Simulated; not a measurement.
# Bands by layer and vacuum level of bilayer ScHCl, part 3 of 4

Wanted: the bands by layer, the work function or ionisation potential, and valence spectra of bilayer ScHCl.

DFT, PBEsol, plane-wave PAW, default files, scalar-relativistic (the session's first sound run).

So far, work function, upper face (eV): step 3 (relaxation) 3.75.

**4. Bands by layer (continued)**

The intensity has structure finer than the step of the table below, so its rows give means over 2 eV, whole bins alone (the curve runs from -30.0 to 1.43 eV). Peaks (eV: height): Cl K-beta -5.4: 100.0; Cl K-beta, E along x -5.3: 108; Cl K-beta, E along y -5.3: 108; Cl K-beta, E along z -5.8: 119; Cl L2,3 -17.3: 98.3.

Shapes are the site's partial DOS without matrix elements, which overweights lines from ligand s bands. Intensity against emission energy less the core level's binding energy, zero at the Fermi level; means over each step; values in % of the unpolarised maximum:

```
emission energy less the core level's binding energy (eV)  Cl K-beta  Cl K-beta, E along x  Cl K-beta, E along y  Cl K-beta, E along z  Cl L2,3  Sc L-alpha
                                                      -28      0.309                 0.307                 0.307                 0.313   0.0835       0.314
                                                      -26     0.0817                0.0812                0.0812                0.0826   0.0119      0.0220
                                                      -24     0.0883                0.0880                0.0880                0.0889   0.0194      0.0244
                                                      -22      0.109                 0.108                 0.108                 0.110   0.0403      0.0342
                                                      -20      0.144                 0.143                 0.143                 0.146    0.138      0.0687
                                                      -18      0.297                 0.272                 0.272                 0.347     26.3        3.50
                                                      -16      0.310                 0.296                 0.296                 0.336     3.46       0.834
                                                      -14      0.428                 0.429                 0.429                 0.428   0.0862       0.103
                                                      -12      0.776                 0.780                 0.780                 0.769   0.0320       0.138
                                                      -10       1.97                  1.98                  1.98                  1.95   0.0197       0.301
                                                       -8       18.7                  20.7                  20.7                  14.8    0.342        7.32
                                                       -6       76.8                  73.9                  73.9                  82.6    0.452        38.7
                                                       -4       27.4                  28.4                  28.4                  25.4   0.0569        14.0
                                                       -2       3.12                  2.91                  2.91                  3.54   0.0206        33.7
                                                        0       1.17                  1.08                  1.08                  1.32   0.0103        16.1
```

Shapes are the site's partial DOS without matrix elements, which overweights lines from ligand s bands. Emission peaks, by row:

```
                line  energy (eV)  height (%)
           Cl K-beta        -5.35         100
Cl K-beta, E along x         -6.9       53.55
Cl K-beta, E along x        -5.25       108.1
Cl K-beta, E along y         -6.9       53.55
Cl K-beta, E along y        -5.25       108.1
Cl K-beta, E along z         -5.8       118.7
             Cl L2,3       -17.25         100
          Sc L-alpha        -17.2       13.36
          Sc L-alpha        -6.85       21.51
          Sc L-alpha        -5.25       72.41
          Sc L-alpha         -1.5         100
```

The spectra weight each projected shell by its atomic cross section (Dirac–Hartree–Slater) and angular factor, for linear light with the analyser at 54.7° from the polarisation. Broadening, on top of any smearing of the DOS itself: a Gaussian of 0.45 eV and a Lorentzian of 0.2 eV plus 0 times the binding energy (full widths), Fermi edge at 300 K. Each atom is damped by exp[−depth/(λ cos θ)], θ = 0° from the normal, λ from the universal curve. Curves are cut 10 eV under the photon energy, above any shell that the free atom's threshold puts out of reach, or at the lower edge of the window: 11.2 eV at 21.2 eV, 30 eV at 150 eV, 30 eV at 1486.7 eV and 30 eV at 5414.7 eV. A star in tables and legends marks shells that hold the states left over by the projection (0.6 % of the filled ones), a stand-in for orbitals that the files don't project on. Dipole terms alone, which is rough above 3 keV; no background, satellites or final-state effects.

Share of each shell in the spectrum's area (%), by photon energy:

```
shell  21.2 eV  150 eV  1486.7 eV  5414.7 eV
Cl 3s      0.0     8.2       17.9       35.6
Cl 3p     64.8    26.8       15.8       10.0
Sc 4s      0.1     0.3        0.7        1.6
Sc 3p      0.0    52.0       64.7       52.5
Sc 3d     25.3    12.3        0.9        0.2
 H 1s      9.7     0.4        0.0        0.0
```

Regions along c: top from 19.2 to 26.0 Å, middle from 12.2 to 17.8 Å.

States with weight above 0.08 nearest the zero at K of the zone, within the window kept, -7.9 to 1.2 eV (levels that the program groups as degenerate share a row):

```
E (eV)  weight, total  weight, top  weight, middle
 -6.21           1.00         0.08            0.80
 -5.70           2.00         0.26            1.17
 -5.63           2.00         0.80            0.30
 -5.39           1.00         0.42            0.08
 -5.33           1.00         0.38            0.17
 -5.31           2.00         0.15            0.69
 -1.59           2.00         0.50            0.23
  1.16           1.00         0.44            0.03
  1.17           1.00         0.44            0.03
  1.17           2.00         0.12            0.84
```

States with weight above 0.08 nearest the zero at Γ of the zone, within the window kept, -7.9 to 1.2 eV (levels that the program groups as degenerate share a row):

```
E (eV)  weight, total  weight, top  weight, middle
 -4.75           2.00         0.97            0.06
 -4.74           2.00         0.55            0.86
 -4.11           1.00         0.31            0.15
 -3.68           1.00         0.16            0.42
  0.33           2.00         0.50            0.34
  0.34           2.00         0.50            0.34
  0.59           1.00         0.26            0.21
  0.64           1.00         0.24            0.24
  0.78           2.00         0.49            0.36
  0.82           2.00         0.51            0.34
```

States with weight above 0.08 nearest the zero at M of the zone, within the window kept, -7.9 to 1.2 eV (levels that the program groups as degenerate share a row):

```
E (eV)  weight, total  weight, top  weight, middle
 -5.21           1.00         0.48            0.03
 -5.21           1.00         0.50            0.00
 -5.17           1.00         0.12            0.49
 -5.14           1.00         0.01            0.94
 -1.67           1.00         0.25            0.15
 -1.61           1.00         0.25            0.17
 -0.07           1.00         0.25            0.26
 -0.03           1.00         0.25            0.24
  0.81           1.00         0.24            0.19
  0.83           1.00         0.25            0.18
```

The largest force component on a free atom is 0.060 eV/Å, a little over the usual target of 0.03 eV/Å. At the Fermi level the DOS is 2.36 states/eV a cell, and on the broadened curves Sc 3d holds 93 % of the total there.

**5. With r²SCAN**

This step: DFT, r2SCAN, plane-wave PAW, default files, scalar-relativistic.

The run is repeated with r²SCAN on the same cell, to see how much the levels hang on the functional.

File input.yaml:

```yaml
crystal:
  lattice:
    - [3.4952533662, 0.0, 0.0]
    - [-1.7476266831, 3.0269782078, 0.0]
    - [0.0, 0.0, 29.9754633882]
  atoms:
    - { symbol: Cl, position: [0.0, 0.0, 0.7346577318] }
    - { symbol: Sc, position: [0.3333333333, 0.6666666667, 0.6822909628] }
    - { symbol: H, position: [0.6666666667, 0.3333333333, 0.6656743241] }
    - { symbol: H, position: [0.3333333333, 0.6666666667, 0.6162086705] }
    - { symbol: Sc, position: [0.6666666667, 0.3333333333, 0.5994703341] }
    - { symbol: Cl, position: [0.0, 0.0, 0.5473671014] }
    - { symbol: Cl, position: [0.3333333333, 0.6666666667, 0.4526328986] }
    - { symbol: Sc, position: [0.6666666667, 0.3333333333, 0.4005296659] }
    - { symbol: H, position: [0.0, 0.0, 0.3837913295] }
    - { symbol: H, position: [0.6666666667, 0.3333333333, 0.3343256759] }
    - { symbol: Sc, position: [0.0, 0.0, 0.3177090372] }
    - { symbol: Cl, position: [0.3333333333, 0.6666666667, 0.2653422682] }
kpoints:
  mp_grid: { grid: [12, 12, 1] }
scf:
  occupations: { method: fermi_dirac, width: 0.05 }
  n_extra_bands: 11
hamiltonian:
  xc: r2scan
  pseudopotentials: { kind: paw }
output:
  forces: true
  write_potential: true
  volumetric_format: []
  eigenstates:
    kpoints:
      - [0.33333333, 0.33333333, 0.0]
      - [0.3125, 0.3125, 0.0]
      - [0.29166667, 0.29166667, 0.0]
      - [0.27083333, 0.27083333, 0.0]
      - [0.25, 0.25, 0.0]
      - [0.22916667, 0.22916667, 0.0]
      # [... 30 more points ...]
      - [0.375, 0.25, 0.0]
      - [0.35416667, 0.29166667, 0.0]
    e_range: [-8.0, 4.0]
    unfold:
      supercell_matrix: [[1, 0, 0], [0, 1, 0], [0, 0, 1]]
      layers:
        axis: 3
        edges: [0.1319, 0.359058, 0.406283, 0.593717, 0.640941, 0.868099]
```

Started as:

```bash
$ dft run input.yaml --threads 4 --pin off --max-ram 12288MiB --backend cpu --events-out ev --progress --plain --runs-dir out
```

Numbers of over 12 decimals in the logs are rounded to 6 here.

Output:

```text
[...]
Crystal: 12 atoms, lattice volume = 317.142 Å³
Basis set: ecut = 500 eV, 8029 PW (Γ), exchange–correlation on 108×108×900 points (64 copies of the dense FFT grid, shifted against one another)
Bands: 49, of which v1, the nominal top of the filled ones, is band 38 counted from 1 (37 counted from 0)
Symmetry: 12 space group operations
[...]
k-points: 19 of 144
[...]
SCF iter   1: F=—  HF=-12978.771555 eV  |F-HF|=—  |Δ(HF+E_count)|=         —  Δρ=7.21e-3  dr2=2.03e-1  dr2_τ=6.30e-2  ethr=1.77e-3  ⟨swp⟩=6.5  Hψ=3726  notcnv=0  defer=2
[...]
SCF iter   7: F=-12978.958197 eV  HF=-12978.958197 eV  |F-HF|=1.28e-8  |Δ(HF+E_count)|=   7.50e-8  Δρ=4.05e-6  dr2=5.56e-8  dr2_τ=1.99e-9  ethr=1.32e-10  ⟨swp⟩=14.7  Hψ=8020  notcnv=0
SCF 1 converged in 7 iterations: F = -12978.958197 eV  dr2 = 5.56e-8
[...]
WARN: The output density's exchange-correlation potential varies sharply where the density is thin. Do not read a vacuum level from v_tot or v_xc, or from such a field of the output density. On a cell that repeats whose density bears no net charge and no dipole along the vacuum's axis use v_es (v_loc + v_h of the components); under efield.dipole_correction with no amplitude use v_es + v_field, which holds any externa [...]
SCF converged after 7 iterations
Free energy (F): -12978.958197 eV
[...]
Internal energy: -12978.938843 eV  (E = F + TS)
E sigma→0 (E₀):  -12978.948520 eV
Entropy (-TS):   -0.019354 eV (-1.613 meV/atom)
Fermi energy:    3.703592 eV
[...]
--- Forces (eV/Å), atoms counted from 1 ---
  atom   1  Cl     0.00000000     0.00000000     0.32344244
  atom   2  Sc     0.00000000    -0.00000000    -0.11886378
  atom   3  H      0.00000000     0.00000000     0.00770705
  atom   4  H     -0.00000000    -0.00000000    -0.02491821
  atom   5  Sc    -0.00000000     0.00000000     0.20520476
  atom   6  Cl    -0.00000000    -0.00000000    -0.20219505
  atom   7  Cl     0.00000000     0.00000000     0.20219505
  atom   8  Sc    -0.00000000    -0.00000000    -0.20520476
  atom   9  H     -0.00000000     0.00000000     0.02491821
  atom  10  H     -0.00000000    -0.00000000    -0.00770705
  atom  11  Sc     0.00000000     0.00000000     0.11886378
  atom  12  Cl    -0.00000000    -0.00000000    -0.32344244
  max |Σ_I F_I| component: 5.55e-17 eV/Å
--- Band table (eV; the first three rows and the last of 19) ---
  k-point 0: bands = [... 34 lower, -0.9743, -0.5410, 3.9919, 3.9919, 3.9958, 3.9958, 4.3324, 4.3811, ... 7 higher]
  k-point 1: bands = [... 34 lower, -0.9055, -0.6056, 3.7182, 3.7275, 3.9777, 3.9902, 4.3638, 4.4077, ... 7 higher]
  k-point 2: bands = [... 34 lower, -0.9998, -0.8562, 3.1876, 3.2050, 4.0146, 4.0258, 4.3351, 4.3730, ... 7 higher]
  k-point 18: bands = [... 34 lower, -2.2021, -2.2021, 1.8771, 1.8771, 4.8585, 4.8633, 4.8650, 4.8650, ... 7 higher]
```

It took 16 s on 4 threads of Intel Xeon Platinum 8488C (Sapphire Rapids), shared host; peak memory 1.6 GiB.

This step gave:

| Quantity | Value |
| --- | --- |
| free energy | -12978.9582 eV |
| energy at zero smearing | -12978.9485 eV |
| smearing term TS | 0.01935 eV |
| Fermi energy | 3.704 eV |
| work function, upper face | 3.619 eV |
| work function, lower face | 3.619 eV |

A(k,E), total over k along the path and E. Zero: Fermi level.

Values in eV⁻¹, 12 rows by 16 columns, each cell a mean:
```
 5.3  7.2  7.9  7.7  7.7  9.2  8.4  9.0  8.4  5.0  1.2  1.9  2.3  2.3  3.6  5.0
 0.2  0.3  0.7  2.2  3.4  4.6  6.7  6.2  4.3  5.0  4.5  3.0  2.2  2.6  1.8  0.2
 0.1  0.1  0.1  0.2  1.9  1.7  0.3  0.6  2.4  1.1  0.2  0.4  0.6  0.2  0.1  0.1
 0.2  0.3  1.7  2.4  0.7  0.1  0.1  0.1  0.1  1.7  2.3  0.6  0.2  0.2  0.2  0.2
 2.4  2.2  1.0  0.1  0.1  0.1  0.1  0.1  0.1  0.1  0.3  2.0  2.3  2.4  2.4  2.5
 0.1  0.1  0.1  0.0  0.0  0.1  0.1  0.1  0.1  0.0  0.1  0.1  0.1  0.1  0.1  0.1
 0.0  0.0  0.1  0.1  0.1  0.1  0.1  0.1  0.1  0.1  0.1  0.1  0.1  0.1  0.0  0.0
 0.1  0.1  0.1  0.1  0.9  2.2  2.3  2.2  1.9  0.3  0.1  0.1  0.1  0.1  0.1  0.1
 0.2  0.2  0.8  4.2  5.1  6.3  9.7  7.8  6.3  5.1  2.5  0.5  0.3  0.3  0.2  0.2
 7.1  7.0  8.4  6.3  5.7  5.5  3.5  4.7  5.1  5.4  7.8 10.2 10.0  9.3  7.0  7.1
 6.5  7.8  5.3  3.9  3.6  1.0  0.2  0.4  2.0  4.3  3.7  4.1  4.7  5.3  7.4  6.5
 5.8  4.1  3.4  3.2  2.4  1.9  1.5  1.6  2.1  2.8  3.8  2.5  1.6  2.1  3.5  5.8
```
Columns: k along the path (Å⁻¹) from 0 to 2.84; rows upwards: E (eV) from -7.7 to 1.40.

Peaks of A(k,E) at the labelled points: for each region the eleven nearest the zero at most, each over 6 % of that point's highest, and the highest may be left out; weight and spread sum the levels within three half widths or 0.3 eV, so near peaks share levels. Peaks of the spectral function, the first 40 of 72 rows:

```
point  weight on  E (eV)  A (1/eV)  weight near the peak  rms spread of levels (eV)
    K      total   -7.34      14.4                     5                      0.128
    K      total    -7.1     8.137                     5                      0.198
    K      total    -6.9     14.03                     4                      0.124
    K      total   -6.76     8.259                     3                      0.068
    K      total   -6.24      18.1                     6                      0.118
    K      total   -6.18     18.23                     8                      0.142
    K      total   -5.92     19.08                     6                      0.117
    K      total   -1.82     12.55                     2                          0
    K      total    1.16      25.7                     4                      0.003
    K        top   -7.34     5.206                 1.034                      0.083
    K        top    -7.1     1.397                 1.848                      0.213
    K        top    -6.9     5.553                 1.064                      0.081
    K        top   -6.18     6.414                 2.029                      0.117
    K        top   -5.98     4.536                 2.029                      0.117
    K        top   -1.82     3.129                 0.499                          0
    K        top    1.16     6.425                 1.002                      0.003
    K     middle   -7.44     10.51                 1.829                      0.033
    K     middle    -7.1     5.116                 1.114                      0.134
    K     middle   -6.88     2.031                 1.686                      0.166
    K     middle   -6.74     5.202                 0.954                      0.055
    K     middle   -6.26     7.798                 1.415                       0.06
    K     middle    -5.9     6.282                 1.276                       0.09
    K     middle   -1.82      1.43                 0.227                          0
    K     middle    1.16     5.674                 0.883                      0.001
    Γ      total    -7.5     6.387                     1                          0
    Γ      total    -5.9     6.805                     1                          0
    Γ      total    -5.3     39.63                     9                      0.052
    Γ      total   -4.68     6.804                     1                          0
    Γ      total   -4.24     6.533                     1                          0
    Γ      total     0.3     25.04                     4                      0.002
    Γ      total    0.66     13.52                     6                      0.075
    Γ      total     0.8     24.46                     6                      0.075
    Γ      total    1.28     13.13                     2                          0
    Γ        top    -7.5      1.55                 0.242                          0
    Γ        top    -5.9      1.43                 0.209                          0
    Γ        top    -5.3     12.53                 2.328                      0.027
    Γ        top   -4.68     2.102                 0.313                          0
    Γ        top   -4.24     1.061                 0.158                          0
    Γ        top     0.3      6.22                 0.993                      0.002
    Γ        top    0.66     3.333                 1.492                      0.075
```

The planar mean, electrostatic potential oscillates, so the rows of the table below give means over windows of 2.13 Å about each position, cut where the curve ends. Its maxima inside the range that stand out by 2 % of the span (Å: eV): 8.7: -5.75, 10.8: -0.603, 12.8: -5.82, 15.1: 2.91, 17.2: -5.82, 19.2: -0.603, 21.3: -5.75. Its minima: 8.0: -8.86, 9.6: -13.2, 12.0: -13.2, 13.5: -8.94, 16.5: -8.94, 18.0: -13.2, 20.4: -13.2, 22.0: -8.86.

From the Fermi level. Planar mean, electrostatic potential against z; means over each step:

```
z (Å)  planar mean, electrostatic potential (eV)
 1.06                                       3.62
 3.19                                       3.62
 5.32                                       3.59
 7.46                                      -2.99
 9.58                                      -8.19
11.71                                      -7.64
13.84                                      -4.05
15.97                                      -3.41
18.11                                      -8.03
20.23                                      -7.81
22.36                                      -3.68
24.50                                       3.57
26.62                                       3.62
28.75                                       3.62
```

Levels are drawn here with a half width of 0.05 eV, so heights of A(k,E) don't compare between steps with other widths.

The two runs compared:

```
                      quantity  this run  base run  difference
work function, upper face (eV)     3.619    3.7461      -0.127
work function, lower face (eV)     3.619    3.7461      -0.127
```

One result that differs is the work function, upper face, 3.62 eV against 3.75 eV.

(Part 3 of 4 ends here.)

[Logs are printed without paths, hosts, clocks, repeated set-up lines and the standing remarks that a program may print on its own settings, such as how far it seeks lower states.]

[Hosts, paths, dates, database ids (printed as entryN), source tags and the programs' standing remarks are cut or masked in the printed files.]

[Maps of the electrostatic potential energy from the program leave out the sawtooth potential of an applied field or a dipole correction, so their vacuum need not be flat; work functions include it.]
